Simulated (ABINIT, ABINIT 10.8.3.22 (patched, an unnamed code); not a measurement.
# A GW chain in ABINIT: RbBr (Pm-3m)

Aim: the G0W0 gap of RbBr (Pm-3m) on LDA, step by step.

Method: LDA and many-body steps on it, plane waves, in ABINIT 10.8.3.22 (patched build).

## Step 1: Starting point

It takes space group Pm-3m (No. 221, cubic). The conventional cell has a = 4.126 Å, b = 4.126 Å, c = 4.126 Å, α = 90.00°, β = 90.00°, γ = 90.00°. Nearest to Rb lie 8 Br at 3.57 Å. Nearest to Br lie 8 Rb at 3.57 Å. Farther neighbours and most contacts between anions are not listed.

The cell and positions are those that the Materials Project relaxed with its own functionals (PBE, PBE+U or r2SCAN), kept fixed. This is not the form that RbBr usually takes at ambient conditions.

## Step 2: Ground state

This step: ABINIT 10.8.3.22 (patched build); DFT, LDA, plane waves, norm-conserving pseudopotentials.

The ground-state density comes first.

run.abi

```
acell 3*1.0 Angstrom
rprim 
  4.126077300000 0.000000000000 0.000000000000
  0.000000000000 4.126077300000 0.000000000000
  0.000000000000 0.000000000000 4.126077300000
ntypat 2
znucl 37 35
natom 2
typat 1 2
xred 
  0.000000000000 0.000000000000 0.000000000000
  0.500000000000 0.500000000000 0.500000000000
pp_dirpath "pseudos"
pseudos "Rb.upf, Br.upf"
ecut 18
ngkpt 6 6 6
nshiftk 1
shiftk 0 0 0
kptopt 1
chksymbreak 0
nband 13
occopt 1
tolvrs 1e-10
nstep 60
prtwf 0
optforces 0
optstress 0
indata_prefix "in"
outdata_prefix "out"
tmpdata_prefix "tmp"
```

On the command line:

```
> abinit run.abi > log
```

Numbers of over 12 decimals in the logs are rounded to 6 here.

Output:

```text
.Version 10.8.3.22 of ABINIT. v10.8.2 released Aug 2026.

 Symmetries : space group Pm -3 m (#221); Bravais cP (primitive cubic)
================================================================================
 Values of the parameters that define the memory need of the present run
     intxc =       0    ionmov =       0      iscf =       7    lmnmax =       6
     lnmax =       6     mgfft =      30  mpssoang =       3    mqgrid =    3001
     natom =       2  nloc_mem =       1    nspden =       1   nspinor =       1
    nsppol =       1      nsym =      48    n1xccc =    2501    ntypat =       2
    occopt =       1   xclevel =       1
-    mband =          13        mffmem =           1         mkmem =          20
       mpw =        1755          nfft =       27000          nkpt =          20
================================================================================
  Rough estimation (10% accuracy) of disk space for files :
================================================================================

--------------------------------------------------------------------------------
------------- Echo of variables that govern the present computation ------------
--------------------------------------------------------------------------------
 -outvars: echo values of preprocessed input variables --------
            acell      1.8897261259E+00  1.8897261259E+00  1.8897261259E+00 Bohr

      chksymbreak           0
             ecut      1.80000000E+01 Hartree
-          fftalg         112

              ixc       -1012
              kpt      0.00000000E+00  0.00000000E+00  0.00000000E+00
                       1.66666667E-01  0.00000000E+00  0.00000000E+00
                       3.33333333E-01  0.00000000E+00  0.00000000E+00
                       5.00000000E-01  0.00000000E+00  0.00000000E+00
                       1.66666667E-01  1.66666667E-01  0.00000000E+00
                       3.33333333E-01  1.66666667E-01  0.00000000E+00
                       5.00000000E-01  1.66666667E-01  0.00000000E+00
                       3.33333333E-01  3.33333333E-01  0.00000000E+00
                       5.00000000E-01  3.33333333E-01  0.00000000E+00
   [... 9 further rows ...]
                       5.00000000E-01  5.00000000E-01  3.33333333E-01
                       5.00000000E-01  5.00000000E-01  5.00000000E-01
         kptrlatt        6    0    0      0    6    0      0    0    6
          kptrlen      4.67829364E+01
P           mkmem          20
            natom           2
            nband          13
            ngfft          30      30      30
             nkpt          20
            nstep          60
             nsym          48
           ntypat           2
              occ      2.000000  2.000000  2.000000  2.000000  2.000000  2.000000
                       2.000000  2.000000  0.000000  0.000000  0.000000  0.000000
                       0.000000
        optforces           0
        optstress           0
            prtwf           0
            rprim      4.1260773000E+00  0.0000000000E+00  0.0000000000E+00
[...]
spgroup         221

           tolvrs      1.00000000E-10

             xred      0.0000000000E+00  0.0000000000E+00  0.0000000000E+00
[...]
znucl       37.00000   35.00000

================================================================================

 chkinp: Checking input parameters for consistency.

================================================================================
== DATASET  1 ==================================================================
-   mpi_nproc: 1, omp_nthreads: -1 (-1 if OMP is not activated)

--- !DatasetInfo
iteration_state: {dtset: 1, }
dimensions: {natom: 2, nkpt: 20, mband: 13, nsppol: 1, nspinor: 1, nspden: 1, mpw: 1755, }
cutoff_energies: {ecut:  18.0, pawecutdg:  -1.0, }
electrons: {nelect:   1.60000000E+01, charge:   0.00000000E+00, occopt:   1.00000000E+00, tsmear:   1.00000000E-02, }

 Real(R)+Recip(G) space primitive vectors, cartesian coordinates (Bohr,Bohr^-1):
 R(1)=  7.7971561  0.0000000  0.0000000  G(1)=  0.1282519  0.0000000  0.0000000
 R(2)=  0.0000000  7.7971561  0.0000000  G(2)=  0.0000000  0.1282519  0.0000000
 R(3)=  0.0000000  0.0000000  7.7971561  G(3)=  0.0000000  0.0000000  0.1282519
 Unit cell volume ucvol=  4.7403312E+02 bohr^3
 Angles (23,13,12)=  9.00000000E+01  9.00000000E+01  9.00000000E+01 degrees

 getcut: wavevector=  0.0000  0.0000  0.0000  ngfft=  30  30  30
         ecut(hartree)=     18.000   => boxcut(ratio)=   2.01458

--- Pseudopotential description ------------------------------------------------
- Rb Generated using ONCVPSP code by D. R. Hamann
- 37.00000   9.00000  180309                  znucl, zion, pspdat
12 -1012 2 -1 2226                            pspcod,pspxc,lmax,lloc,mmax
     nproj     2     2     2
  pspatm : epsatm=   34.43095479
         --- l  ekb(1:nproj) -->
[...]
pspatm: atomic psp has been read  and splines computed

- Br Generated using ONCVPSP code by D. R. Hamann
- 35.00000   7.00000  180309                  znucl, zion, pspdat
12 -1012 2 -1 1084                            pspcod,pspxc,lmax,lloc,mmax
     nproj     2     2     2
  pspatm : epsatm=   10.24179696
         --- l  ekb(1:nproj) -->
[...]
2    2.423121    0.400160
 pspatm: atomic psp has been read  and splines computed

   7.14764028E+02                                ecore*ucvol(ha*bohr**3)
--------------------------------------------------------------------------------

_setup2: Arith. and geom. avg. npw (full set) are    1728.764    1728.734

================================================================================

--- !BeginCycle
iteration_state: {dtset: 1, }
solver: {iscf: 7, nstep: 60, nline: 4, wfoptalg: 0, }
tolerances: {tolvrs: 1.00E-10, }

     iter   Etot(hartree)      deltaE(h)  residm     vres2
 ETOT  1  -43.000826602165    -4.300E+01 4.606E-02 3.148E+01
 ETOT  2  -43.016388675466    -1.556E-02 9.490E-03 6.077E-01
 ETOT  3  -43.016577106660    -1.884E-04 2.394E-03 2.593E-01
 ETOT  4  -43.016624813757    -4.771E-05 1.603E-03 2.471E-03
 ETOT  5  -43.016625107986    -2.942E-07 9.042E-04 1.946E-05
 ETOT  6  -43.016625113833    -5.847E-09 4.504E-04 8.370E-07
 ETOT  7  -43.016625113956    -1.226E-10 6.626E-04 7.684E-09
 ETOT  8  -43.016625113956    -6.040E-13 2.783E-04 1.821E-10
 ETOT  9  -43.016625113957    -3.695E-13 3.627E-04 1.343E-12

 At SCF step    9       vres2   =  1.34E-12 < tolvrs=  1.00E-10 =>converged.

--- !ResultsGS
iteration_state: {dtset: 1, }
comment   : Summary of ground state results
lattice_vectors:
- [  7.7971561,   0.0000000,   0.0000000, ]
- [  0.0000000,   7.7971561,   0.0000000, ]
- [  0.0000000,   0.0000000,   7.7971561, ]
lattice_lengths: [   7.79716,    7.79716,    7.79716, ]
lattice_angles: [ 90.000,  90.000,  90.000, ] # degrees, (23, 13, 12)
lattice_volume:   4.7403312E+02
convergence: {deltae: -3.695E-13, res2:  1.343E-12, residm:  3.627E-04, diffor:  0.000E+00, }
etotal    :  -4.30166251E+01
entropy   :   0.00000000E+00
fermie    :  -2.27857839E-03
cartesian_stress_tensor: null
pressure_GPa: null
xred      :
- [  0.0000E+00,   0.0000E+00,   0.0000E+00, Rb]
- [  5.0000E-01,   5.0000E-01,   5.0000E-01, Br]
cartesian_forces: null
force_length_stats: {min: null, max: null, mean: null, }

 Integrated electronic density in atomic spheres:
 ------------------------------------------------
 Atom  Sphere_radius  Integrated_density
    1        2.00000          6.03464339
    2        2.00000          4.25949508
================================================================================

 ----iterations are completed or convergence reached----

 Mean square residual over all n,k,spin=   52.335E-07; max=  36.265E-05
 reduced coordinates (array xred) for    2 atoms
       0.000000000000      0.000000000000      0.000000000000
       0.500000000000      0.500000000000      0.500000000000
 rms dE/dt=  0.0000E+00; max dE/dt=  0.0000E+00; dE/dt below (all hartree)
    1       0.000000000000      0.000000000000      0.000000000000
    2       0.000000000000      0.000000000000      0.000000000000

 cartesian coordinates (angstrom) at end:
    1      0.000000     0.000000     0.000000
    2      2.063039     2.063039     2.063039
 length scales=  1.889726125908  1.889726125908  1.889726125908 bohr
              =  1.000000000000  1.000000000000  1.000000000000 angstroms
 prteigrs : about to open file out_EIG
 Fermi (or HOMO) energy (hartree) =  -0.00228   Average Vxc (hartree)=  -0.31587
 Eigenvalues (hartree) for nkpt=  20  k points:
 kpt#   1, nband= 13, wtk=  0.00463, kpt=  0.0000  0.0000  0.0000 (reduced coord)
  -0.92222   -0.46889   -0.33326   -0.33326   -0.33326   -0.00811   -0.00811   -0.00811
   0.13270    0.19317    0.19317    0.35873    0.35873
 prteigrs : prtvol=0 or 1, do not print more k-points.

--- !EnergyTerms
iteration_state     : {dtset: 1, }
comment             : Components of total free energy in Hartree
kinetic             :  1.16602169788185E+01
hartree             :  6.12902229057376E+00
xc                  : -1.22222242491297E+01
Ewald energy        : -3.01323072321260E+01
psp_core            :  1.50783564460506E+00
local_psp           : -2.10652172677497E+01
non_local_psp       :  1.10604872105152E+00
total_energy        : -4.30166251139566E+01
total_energy_eV     : -1.17054200097444E+03
band_energy         : -4.98226988850056E+00

== END DATASET(S) ==============================================================
================================================================================

 -outvars: echo values of variables after computation  --------
           etotal     -4.3016625114E+01
            nband          13
             nkpt          20
          spgroup         221
 [... the other variables as echoed above ...]

 Calculation completed.
```

Elapsed: 8.6 s, on 1 MPI rank of Arm Neoverse V2, shared host; peak memory 0.06 GiB.

This step gave:

```yaml
total_energy: -1170.5420 eV
gap: 3.673 eV
k_of_the_valence_top: 0.5, 0.5, 0
k_of_the_conduction_bottom: 0, 0, 0
least_direct_gap: 3.832 eV
```

The gap is indirect, with the least direct gap 0.16 eV higher.

[end of part 1 of 3]

[Paths, hosts, dates, memory and timing lines, banners, echoed tables and standing remarks are left out of the program output.]

[Logs are printed without paths, hosts, clocks, repeated set-up lines and the standing remarks that a program may print on its own settings, such as how far it seeks lower states.]

[Runs of the session that timed out or met a known fault of the program may be left out.]

[Hosts, paths, dates, database ids (printed as entryN), source tags and the programs' standing remarks are cut or masked in the printed files.]

[G0W0 gaps are taken among the corrected bands and points alone; a level outside them can change the order at an edge.]

[Where the unnamed code stands beside ABINIT at settings called matched, ABINIT's density can come from a denser mesh and the files from another edition; pairs whose starting gaps differed by over 0.03 eV were left out, so agreement reads better than it is.]
